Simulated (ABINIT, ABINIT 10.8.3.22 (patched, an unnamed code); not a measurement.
# Li2O (Fm-3m): G0W0 with ABINIT, start to end

Aim: the G0W0 gap of Li2O (Fm-3m) on LDA, step by step.

Calculated with ABINIT 10.8.3.22 (patched build); LDA and many-body steps on it, plane waves.

### Step 1. The structure

The structure is cubic, space group Fm-3m (No. 225). The conventional cell has a = 4.610 Å, b = 4.610 Å, c = 4.610 Å, α = 90.00°, β = 90.00°, γ = 90.00°. Nearest to Li lie 4 O at 2.00 Å. Nearest to O lie 8 Li at 2.00 Å. Farther neighbours and most contacts between anions are not listed.

The cell and positions come from the Crystallography Open Database and are kept as given unless a step says otherwise.

### Step 2. Ground state

This step: ABINIT 10.8.3.22 (patched build); DFT, LDA, plane waves, norm-conserving pseudopotentials.

The ground-state density comes first.

File run.abi:

```
acell 3*1.0 Angstrom
rprim 
  -0.000000000000 2.305000000000 2.305000000000
  2.305000000000 0.000000000000 2.305000000000
  2.305000000000 2.305000000000 -0.000000000000
ntypat 2
znucl 3 8
natom 3
typat 1 1 2
xred 
  0.250000000000 0.250000000000 0.250000000000
  0.750000000000 0.750000000000 0.750000000000
  0.000000000000 0.000000000000 0.000000000000
pp_dirpath "pseudos"
pseudos "Li.upf, O.upf"
ecut 36
ngkpt 8 8 8
nshiftk 1
shiftk 0 0 0
kptopt 1
chksymbreak 0
nband 11
occopt 1
tolvrs 1e-10
nstep 60
prtwf 0
optforces 0
optstress 0
indata_prefix "in"
outdata_prefix "out"
tmpdata_prefix "tmp"
```

Run with:

```sh
$ abinit run.abi > log
```

Numbers of over 12 decimals in the logs are rounded to 6 here.

Output:

```text
.Version 10.8.3.22 of ABINIT. v10.8.2 released Aug 2026.

 Symmetries : space group Fm -3 m (#225); Bravais cF (face-center cubic)
================================================================================
 Values of the parameters that define the memory need of the present run
     intxc =       0    ionmov =       0      iscf =       7    lmnmax =       5
     lnmax =       5     mgfft =      36  mpssoang =       3    mqgrid =    3001
     natom =       3  nloc_mem =       1    nspden =       1   nspinor =       1
    nsppol =       1      nsym =      48    n1xccc =    2501    ntypat =       2
    occopt =       1   xclevel =       1
-    mband =          11        mffmem =           1         mkmem =          29
       mpw =        1727          nfft =       46656          nkpt =          29
================================================================================
  Rough estimation (10% accuracy) of disk space for files :
================================================================================

--------------------------------------------------------------------------------
------------- Echo of variables that govern the present computation ------------
--------------------------------------------------------------------------------
 -outvars: echo values of preprocessed input variables --------
            acell      1.8897261259E+00  1.8897261259E+00  1.8897261259E+00 Bohr

      chksymbreak           0
             ecut      3.60000000E+01 Hartree
-          fftalg         112

              ixc       -1012
              kpt      0.00000000E+00  0.00000000E+00  0.00000000E+00
                       1.25000000E-01  0.00000000E+00  0.00000000E+00
                       2.50000000E-01  0.00000000E+00  0.00000000E+00
                       3.75000000E-01  0.00000000E+00  0.00000000E+00
                       5.00000000E-01  0.00000000E+00  0.00000000E+00
                       1.25000000E-01  1.25000000E-01  0.00000000E+00
                       2.50000000E-01  1.25000000E-01  0.00000000E+00
                       3.75000000E-01  1.25000000E-01  0.00000000E+00
                       5.00000000E-01  1.25000000E-01  0.00000000E+00
   [... 18 further rows ...]
                      -3.75000000E-01  5.00000000E-01  1.25000000E-01
                      -2.50000000E-01  5.00000000E-01  2.50000000E-01
         kptrlatt        8    0    0      0    8    0      0    0    8
          kptrlen      4.92804633E+01
P           mkmem          29
            natom           3
            nband          11
            ngfft          36      36      36
             nkpt          29
            nstep          60
             nsym          48
           ntypat           2
              occ      2.000000  2.000000  2.000000  2.000000  2.000000  2.000000
                       0.000000  0.000000  0.000000  0.000000  0.000000
        optforces           0
        optstress           0
            prtwf           0
            rprim     -0.0000000000E+00  2.3050000000E+00  2.3050000000E+00
[...]
spgroup         225

           tolvrs      1.00000000E-10

             xred      2.5000000000E-01  2.5000000000E-01  2.5000000000E-01
[...]
znucl        3.00000    8.00000

================================================================================

 chkinp: Checking input parameters for consistency.

================================================================================
== DATASET  1 ==================================================================
-   mpi_nproc: 1, omp_nthreads: -1 (-1 if OMP is not activated)

--- !DatasetInfo
iteration_state: {dtset: 1, }
dimensions: {natom: 3, nkpt: 29, mband: 11, nsppol: 1, nspinor: 1, nspden: 1, mpw: 1727, }
cutoff_energies: {ecut:  36.0, pawecutdg:  -1.0, }
electrons: {nelect:   1.20000000E+01, charge:   0.00000000E+00, occopt:   1.00000000E+00, tsmear:   1.00000000E-02, }

 Real(R)+Recip(G) space primitive vectors, cartesian coordinates (Bohr,Bohr^-1):
 R(1)=  0.0000000  4.3558187  4.3558187  G(1)= -0.1147890  0.1147890  0.1147890
 R(2)=  4.3558187  0.0000000  4.3558187  G(2)=  0.1147890 -0.1147890  0.1147890
 R(3)=  4.3558187  4.3558187  0.0000000  G(3)=  0.1147890  0.1147890 -0.1147890
 Unit cell volume ucvol=  1.6528726E+02 bohr^3
 Angles (23,13,12)=  6.00000000E+01  6.00000000E+01  6.00000000E+01 degrees

 getcut: wavevector=  0.0000  0.0000  0.0000  ngfft=  36  36  36
         ecut(hartree)=     36.000   => boxcut(ratio)=   2.16372

--- Pseudopotential description ------------------------------------------------
- Li Generated using ONCVPSP code by D. R. Hamann
-  3.00000   3.00000  180309                  znucl, zion, pspdat
12 -1012 1 -1 1944                            pspcod,pspxc,lmax,lloc,mmax
     nproj     2     2     0
  pspatm : epsatm=    2.61415252
         --- l  ekb(1:nproj) -->
[...]
pspatm: atomic psp has been read  and splines computed

- O Generated using ONCVPSP code by D. R. Hamann
-  8.00000   6.00000  201201                  znucl, zion, pspdat
12 -1012 2 -1 926                             pspcod,pspxc,lmax,lloc,mmax
     nproj     2     2     1
  pspatm : epsatm=    6.27558587
         --- l  ekb(1:nproj) -->
[...]
2   -1.033686
 pspatm: atomic psp has been read  and splines computed

   1.38046691E+02                                ecore*ucvol(ha*bohr**3)
--------------------------------------------------------------------------------

_setup2: Arith. and geom. avg. npw (full set) are    1705.467    1705.452

================================================================================

--- !BeginCycle
iteration_state: {dtset: 1, }
solver: {iscf: 7, nstep: 60, nline: 4, wfoptalg: 0, }
tolerances: {tolvrs: 1.00E-10, }

     iter   Etot(hartree)      deltaE(h)  residm     vres2
 ETOT  1  -30.744148941522    -3.074E+01 7.403E-02 5.212E+02
 ETOT  2  -30.672661218370     7.149E-02 1.105E-03 7.470E+02
 ETOT  3  -30.872519827775    -1.999E-01 5.577E-03 1.154E+01
 ETOT  4  -30.875203280460    -2.683E-03 2.803E-04 7.793E-02
 ETOT  5  -30.875220786895    -1.751E-05 7.702E-06 7.058E-03
 ETOT  6  -30.875222593706    -1.807E-06 1.104E-05 2.499E-05
 ETOT  7  -30.875222598582    -4.876E-09 2.516E-07 2.886E-06
 ETOT  8  -30.875222598908    -3.263E-10 4.313E-07 3.584E-08
 ETOT  9  -30.875222598922    -1.356E-11 9.662E-09 3.254E-10
 ETOT 10  -30.875222598923    -1.073E-12 1.786E-08 1.368E-12

 At SCF step   10       vres2   =  1.37E-12 < tolvrs=  1.00E-10 =>converged.

--- !ResultsGS
iteration_state: {dtset: 1, }
comment   : Summary of ground state results
lattice_vectors:
- [ -0.0000000,   4.3558187,   4.3558187, ]
- [  4.3558187,   0.0000000,   4.3558187, ]
- [  4.3558187,   4.3558187,  -0.0000000, ]
lattice_lengths: [   6.16006,    6.16006,    6.16006, ]
lattice_angles: [ 60.000,  60.000,  60.000, ] # degrees, (23, 13, 12)
lattice_volume:   1.6528726E+02
convergence: {deltae: -1.073E-12, res2:  1.368E-12, residm:  1.786E-08, diffor:  0.000E+00, }
etotal    :  -3.08752226E+01
entropy   :   0.00000000E+00
fermie    :   2.11466889E-02
cartesian_stress_tensor: null
pressure_GPa: null
xred      :
- [  2.5000E-01,   2.5000E-01,   2.5000E-01, Li]
- [  7.5000E-01,   7.5000E-01,   7.5000E-01, Li]
- [  0.0000E+00,   0.0000E+00,   0.0000E+00,  O]
cartesian_forces: null
force_length_stats: {min: null, max: null, mean: null, }

 Integrated electronic density in atomic spheres:
 ------------------------------------------------
 Atom  Sphere_radius  Integrated_density
[...]
3        2.00000          6.17558120
================================================================================

 ----iterations are completed or convergence reached----

 Mean square residual over all n,k,spin=   78.801E-12; max=  17.861E-09
 reduced coordinates (array xred) for    3 atoms
       0.250000000000      0.250000000000      0.250000000000
       0.750000000000      0.750000000000      0.750000000000
       0.000000000000      0.000000000000      0.000000000000
 rms dE/dt=  0.0000E+00; max dE/dt=  0.0000E+00; dE/dt below (all hartree)
    1       0.000000000000      0.000000000000      0.000000000000
    2       0.000000000000      0.000000000000      0.000000000000
    3       0.000000000000      0.000000000000      0.000000000000

 cartesian coordinates (angstrom) at end:
    1      1.152500     1.152500     1.152500
    2      3.457500     3.457500     3.457500
    3      0.000000     0.000000     0.000000
 length scales=  1.889726125908  1.889726125908  1.889726125908 bohr
              =  1.000000000000  1.000000000000  1.000000000000 angstroms
 prteigrs : about to open file out_EIG
 Fermi (or HOMO) energy (hartree) =   0.02115   Average Vxc (hartree)=  -0.37565
 Eigenvalues (hartree) for nkpt=  29  k points:
 kpt#   1, nband= 11, wtk=  0.00195, kpt=  0.0000  0.0000  0.0000 (reduced coord)
  -1.51679   -1.50300   -0.53255    0.02115    0.02115    0.02115    0.21616    0.44960
   0.44960    0.44960    0.71287
 prteigrs : prtvol=0 or 1, do not print more k-points.

--- !EnergyTerms
iteration_state     : {dtset: 1, }
comment             : Components of total free energy in Hartree
kinetic             :  2.14992211772524E+01
hartree             :  7.38413582422010E+00
xc                  : -7.41466230738813E+00
Ewald energy        : -1.86496015240044E+01
psp_core            :  8.35192554418203E-01
local_psp           : -2.28441399783778E+01
non_local_psp       : -1.16853683450434E+01
total_energy        : -3.08752225989230E+01
total_energy_eV     : -8.40157607569936E+02
band_energy         : -7.23516928893248E+00

== END DATASET(S) ==============================================================
================================================================================

 -outvars: echo values of variables after computation  --------
           etotal     -3.0875222599E+01
            nband          11
             nkpt          29
          spgroup         225
 [... the other variables as echoed above ...]

 Calculation completed.
```

It took 17 s on 1 MPI rank of Arm Neoverse V1, shared host; peak memory 0.07 GiB.

Numbers from this step:

```
total energy               : -840.1576 eV
gap                        : 4.840 eV
k of the valence top       : 0, 0, 0
k of the conduction bottom : 0.5, 0.5, 0
least direct gap           : 5.306 eV
```

The gap is indirect, with the least direct gap 0.47 eV higher.

(Part 1 of 3 ends here.)

[Paths, hosts, dates, memory and timing lines, banners, echoed tables and standing remarks are left out of the program output.]

[Logs are printed without paths, hosts, clocks, repeated set-up lines and the standing remarks that a program may print on its own settings, such as how far it seeks lower states.]

[Runs of the session that timed out or met a known fault of the program may be left out.]

[Hosts, paths, dates, database ids (printed as entryN), source tags and the programs' standing remarks are cut or masked in the printed files.]

[G0W0 gaps are taken among the corrected bands and points alone; a level outside them can change the order at an edge.]

[Where the unnamed code stands beside ABINIT at settings called matched, ABINIT's density can come from a denser mesh and the files from another edition; pairs whose starting gaps differed by over 0.03 eV were left out, so agreement reads better than it is.]
